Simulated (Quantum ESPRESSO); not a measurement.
# ZnSe (Stilleite): potentials for phonons, part 3 of 3

Wanted: the same phonon run on ZnSe (Stilleite) at several levels.

Quantum ESPRESSO 7.5; DFT LDA, scalar-relativistic, plane waves, JTH PAW pseudopotentials.

So far, mean static dielectric tensor (ions relaxed, fixed cell): step 6 (modes with the sum rule) 10.8. The relaxed cell has a = 5.564 Å (conventional setting).

### Step 10. Linear response at Γ, LDA, GBRV ultrasoft

Level of this step: DFT LDA, scalar-relativistic, plane waves, GBRV ultrasoft pseudopotentials (Quantum ESPRESSO).

It starts from a fresh copy of the ground state of step 9.

File ph.in:

```
phonons
 &inputph
    prefix='x',
    outdir='./tmp',
    fildyn='g.dyn',
    tr2_ph=1.0d-18,
    epsil=.true.,
 /
0.000000000000 0.000000000000 0.000000000000
```

On the command line:

```
$ OMP_NUM_THREADS=1 mpirun -n 4 ph.x -nk 4 -in ph.in > ph.out
```

The log of the run:

```text
[banners, grids, parts of the stress and lines that vanish by symmetry left out]
[banner, memory and clock lines left out]
Program PHONON v.7.5

[...]
Exchange-correlation= PZ
                           (   1   1   0   0   0   0   0)
[...]
kinetic-energy cut-off    =      45.0000  Ry
     charge density cut-off    =     270.0000  Ry
     convergence threshold     =      1.0E-18
[...]
Exchange-correlation= PZ
                           (   1   1   0   0   0   0   0)
[...]
q = (   0.0000000   0.0000000   0.0000000 )
     25 Sym.Ops. (with q -> -q+G )
     G cutoff =  378.1060  (  22075 G-vectors)     FFT grid: ( 40, 40, 40)
     G cutoff =  252.0707  (  11935 G-vectors)  smooth grid: ( 32, 32, 32)
     number of k points=    29
[...]
Mode symmetry, T_d (-43m)  point group:
[...]
Dielectric constant
[...]
End of electric fields calculation
          Dielectric constant in cartesian axis
[...]
Ey  (       -0.00000        1.97763       -0.00000 )
      Ez  (        0.00000       -0.00000        1.97763 )
           atom    2  Se    Mean Z*:       -2.03305
      Ex  (       -2.03305       -0.00000       -0.00000 )
      Ey  (        0.00000       -2.03305        0.00000 )
      Ez  (       -0.00000        0.00000       -2.03305 )
          Effective charges Sum: Mean:       -0.05542
[...]
Effective charges (d Force / dE) in cartesian axis with asr applied:
           atom    1  Zn    Mean Z*:        2.00534
[...]
atom    2  Se    Mean Z*:       -2.00534
[...]
q = (    0.000000000   0.000000000   0.000000000 )
[...]
freq (    1) =      -0.241657 [THz] =      -8.060808 [cm-1]
     freq (    2) =      -0.241657 [THz] =      -8.060808 [cm-1]
     freq (    3) =      -0.241657 [THz] =      -8.060808 [cm-1]
     freq (    4) =       6.576737 [THz] =     219.376328 [cm-1]
     freq (    5) =       6.576737 [THz] =     219.376328 [cm-1]
     freq (    6) =       6.576737 [THz] =     219.376328 [cm-1]
[...]
Mode symmetry, T_d (-43m)  point group:
     freq (   1-   3) =         -8.1  [cm-1]   --> T_2  G_15 P_4   I+R
     freq (   4-   6) =        219.4  [cm-1]   --> T_2  G_15 P_4   I+R
```

It took 98 s on 4 MPI ranks of Arm Neoverse V2, shared host; 6.5 min of CPU time.

This step gave:

```yaml
miss_of_the_charge_sum_rule: 0.05542 e
largest_acoustic_frequency_at_the_zone_centre_before_the_sum_rule: -8.06 cm⁻¹
highest_optical_zone_centre_mode_no_lo_to_term: 219.4 cm⁻¹
lowest_optical_zone_centre_mode: 219.4 cm⁻¹
mean_high_frequency_dielectric_constant: 8.370
largest_born_charge_in_size_third_of_the_trace: 2.033 e
```

Born charge (rows field, columns displacement), before the sum rule (e), principal values of the symmetric part by kind of site:

| atom | atoms with these values | low | middle | high | mean |
| --- | --- | --- | --- | --- | --- |
| Zn1 | 1 | 1.98 | 1.98 | 1.98 | 1.98 |
| Se2 | 1 | -2.03 | -2.03 | -2.03 | -2.03 |

In full for Zn1:

```
1.98 0.00 0.00
0.00 1.98 0.00
0.00 0.00 1.98
```

The acoustic modes at Γ come out as far as 8.1 cm⁻¹ from zero, where they should vanish, a small numerical error; the Born charges miss their sum rule by 0.055 e, too much: mesh or cutoff is short for the field response.

### Step 11. Modes with the sum rule, LDA, GBRV ultrasoft

File dynmat.in:

```
 &input
    fildyn='g.dyn',
    asr='simple',
    fileig='dynmat.eig',
    lperm=.true.,
 /
```

On the command line:

```
$ dynmat.x -in dynmat.in > dynmat.out
```

The log of the run:

```text
[banners, grids, parts of the stress and lines that vanish by symmetry left out]
[banner, memory and clock lines left out]
Program DYNMAT v.7.5

     Reading Dynamical Matrix from file g.dyn
     ...Force constants read
     ...epsilon and Z* read
     A direction for q was not specified:TO-LO splitting will be absent

     Polarizability (A^3 units)
     multiply by 0.289288 for Clausius-Mossotti correction
        25.262525    0.000000    0.000000
        -0.000000   25.262525   -0.000000
[...]
IR activities are in (D/A)^2/amu units

# mode   [cm-1]    [THz]      IR
    1     -0.00   -0.0000    0.0000
    2     -0.00   -0.0000    0.0000
    3      0.00    0.0000    0.0000
    4    219.53    6.5815    2.5939
    5    219.53    6.5815    2.5939
    6    219.53    6.5815    2.5939

Electronic dielectric permittivity tensor (relative, adimensional)
[...]
... with zone-center polar mode contributions
[...]
0.000000   11.035268   -0.000000
        -0.000000   -0.000000   11.035268
```

It took 0.47 s on 1 thread.

Read from the output:

```yaml
highest_optical_zone_centre_mode_no_lo_to_term: 219.5 cm⁻¹
lowest_optical_zone_centre_mode: 219.5 cm⁻¹
mean_static_dielectric_constant: 11.04
```

Unit eigenvectors of the mass-weighted matrix after the sum rule; no LO-TO term. Modes at Γ, with each element's share of the kinetic energy:

| mode | frequency (cm⁻¹) | symmetry | Zn % | Se % |
| --- | --- | --- | --- | --- |
| 1 | 0.0 | acoustic | 45 | 55 |
| 2 | 0.0 | acoustic | 45 | 55 |
| 3 | 0.0 | acoustic | 45 | 55 |
| 4 | 219.5 | T2 | 55 | 45 |
| 5 | 219.5 | T2 | 55 | 45 |
| 6 | 219.5 | T2 | 55 | 45 |

With LDA and GBRV ultrasoft the highest optical mode lies at 220 cm⁻¹, +0.3 % from the first level, in a cell 0.1 % smaller.

### Step 12. Modes along a direction of q (0 0 1)

File dynmat.in:

```
 &input
    fildyn='g.dyn',
    asr='simple',
    fileig='dynmat.eig',
    q(1)=0.0,
    q(2)=0.0,
    q(3)=1.0,
 /
```

On the command line:

```
$ dynmat.x -in dynmat.in > dynmat.out
```

The log of the run:

```text
[banner, memory and clock lines left out]
Program DYNMAT v.7.5

     Reading Dynamical Matrix from file g.dyn
     ...Force constants read
     ...epsilon and Z* read

     Polarizability (A^3 units)
     multiply by 0.289288 for Clausius-Mossotti correction
        25.262525    0.000000    0.000000
        -0.000000   25.262525   -0.000000
        -0.000000    0.000000   25.262525

     IR activities are in (D/A)^2/amu units

# mode   [cm-1]    [THz]      IR
    1     -0.00   -0.0000    0.0000
    2      0.00    0.0000    0.0000
    3      0.00    0.0000    0.0000
    4    219.53    6.5815    2.5939
    5    219.53    6.5815    2.5939
    6    252.07    7.5569    2.5939
```

Wall time 0.47 s (1 thread).

This step gave:

```yaml
highest_mode_moved_by_the_lo_to_term: 252.1 cm⁻¹
```

Zone-centre frequencies as printed; negative means imaginary. Modes:

| mode | frequency (cm⁻¹) |
| --- | --- |
| 1 | 0 |
| 2 | 0 |
| 3 | 0 |
| 4 | 219.5 |
| 5 | 219.5 |
| 6 | 252.1 |

The field moves one mode, from 220 to 252 cm⁻¹; the others stay.

### Step 13. All levels side by side

Simple sum rule. Levels:

| functional | potentials | ecutwfc (Ry) | k mesh | volume (Å³/atom) | pressure (GPa) | gap (eV) | optical mode 1 (cm⁻¹) | optical mode 2 (cm⁻¹) | optical mode 3 (cm⁻¹) | mean ε∞ | CPU time (s) |
| --- | --- | --- | --- | --- | --- | --- | --- | --- | --- | --- | --- |
| LDA | JTH PAW | 50 | 8x8x8 | 21.57 | 0 | 1.254 | 219 | 219 | 219 | 8.147 | 376.9 |
| LDA | GBRV ultrasoft | 45 | 8x8x8 | 21.54 | 0 | 1.248 | 219.5 | 219.5 | 219.5 | 8.37 | 410.3 |

### Step 14. What came out

* space group after relaxation: F-43m
* volume per atom: 21.6 Å³
* gap on the k-mesh: 1.25 eV
* highest optical zone-centre mode (no LO-TO term): 219.0 cm⁻¹
* highest mode moved by the LO-TO term: 252.6 cm⁻¹
* mean high-frequency dielectric constant: 8.15
* largest Born charge in size (third of the trace): 2.04 e
* mean static dielectric constant: 10.8
* imaginary optical modes at the zone centre, first level (no q mesh in this session): none
* highest listed optical mode, LDA with JTH PAW: 219.0 cm⁻¹
* highest listed optical mode, LDA with GBRV ultrasoft: 219.5 cm⁻¹

In words: Counted from their means, the levels span 0.1 % in volume and 0.3 % in the highest listed mode, with one functional throughout. Left out of this account: PBE with JTH PAW, since it is gradient-corrected and no frozen-mode check or second program bears its response out. What is said of the levels holds for those shown. At the LDA level the optical modes of ZnSe (Stilleite) at the zone centre (no LO-TO term) lie at 219 cm⁻¹. Along the directions run, the highest mode that the macroscopic field moves lies at 253 cm⁻¹. Lattice motion raises the mean dielectric constant from 8.147 to 10.84. The Born charge of Se is -2.036 e against a formal charge of -2, close to the ionic value. The Lyddane-Sachs-Teller relation holds: (ωLO/ωTO)² is 1.33 and ε₀/ε∞ is 1.33. These are harmonic frequencies at zero temperature: anharmonic shifts and linewidths and thermal expansion are left out. The LDA runs differ in the fit of the correlation energy, Perdew-Zunger in some and Perdew-Wang in others.

Calculation against experiment:

| quantity | measured | LDA JTH, Quantum ESPRESSO | LDA GBRV ultrasoft, Quantum ESPRESSO |
| --- | --- | --- | --- |
| Raman mode, TO (cm⁻¹) | 207 | 219 (+5.8 %) | 220 (+6.0 %) |

Measured values from arxiv:2008.07187 (2020).

**Verdict.** The Raman mode is off by +5.8 % at LDA JTH, Quantum ESPRESSO: fair agreement. The grades are ours: good and fair within 3 and 7 % for the Raman mode. For Raman mode the calculation has a static lattice, without zero-point motion or thermal expansion.

[Host names and launcher messages were left out of these logs when they were recorded.]

[Logs are printed without paths, hosts, clocks, repeated set-up lines and the standing remarks that a program may print on its own settings, such as how far it seeks lower states.]

[Hosts, paths, dates, database ids (printed as entryN), source tags and the programs' standing remarks are cut or masked in the printed files.]
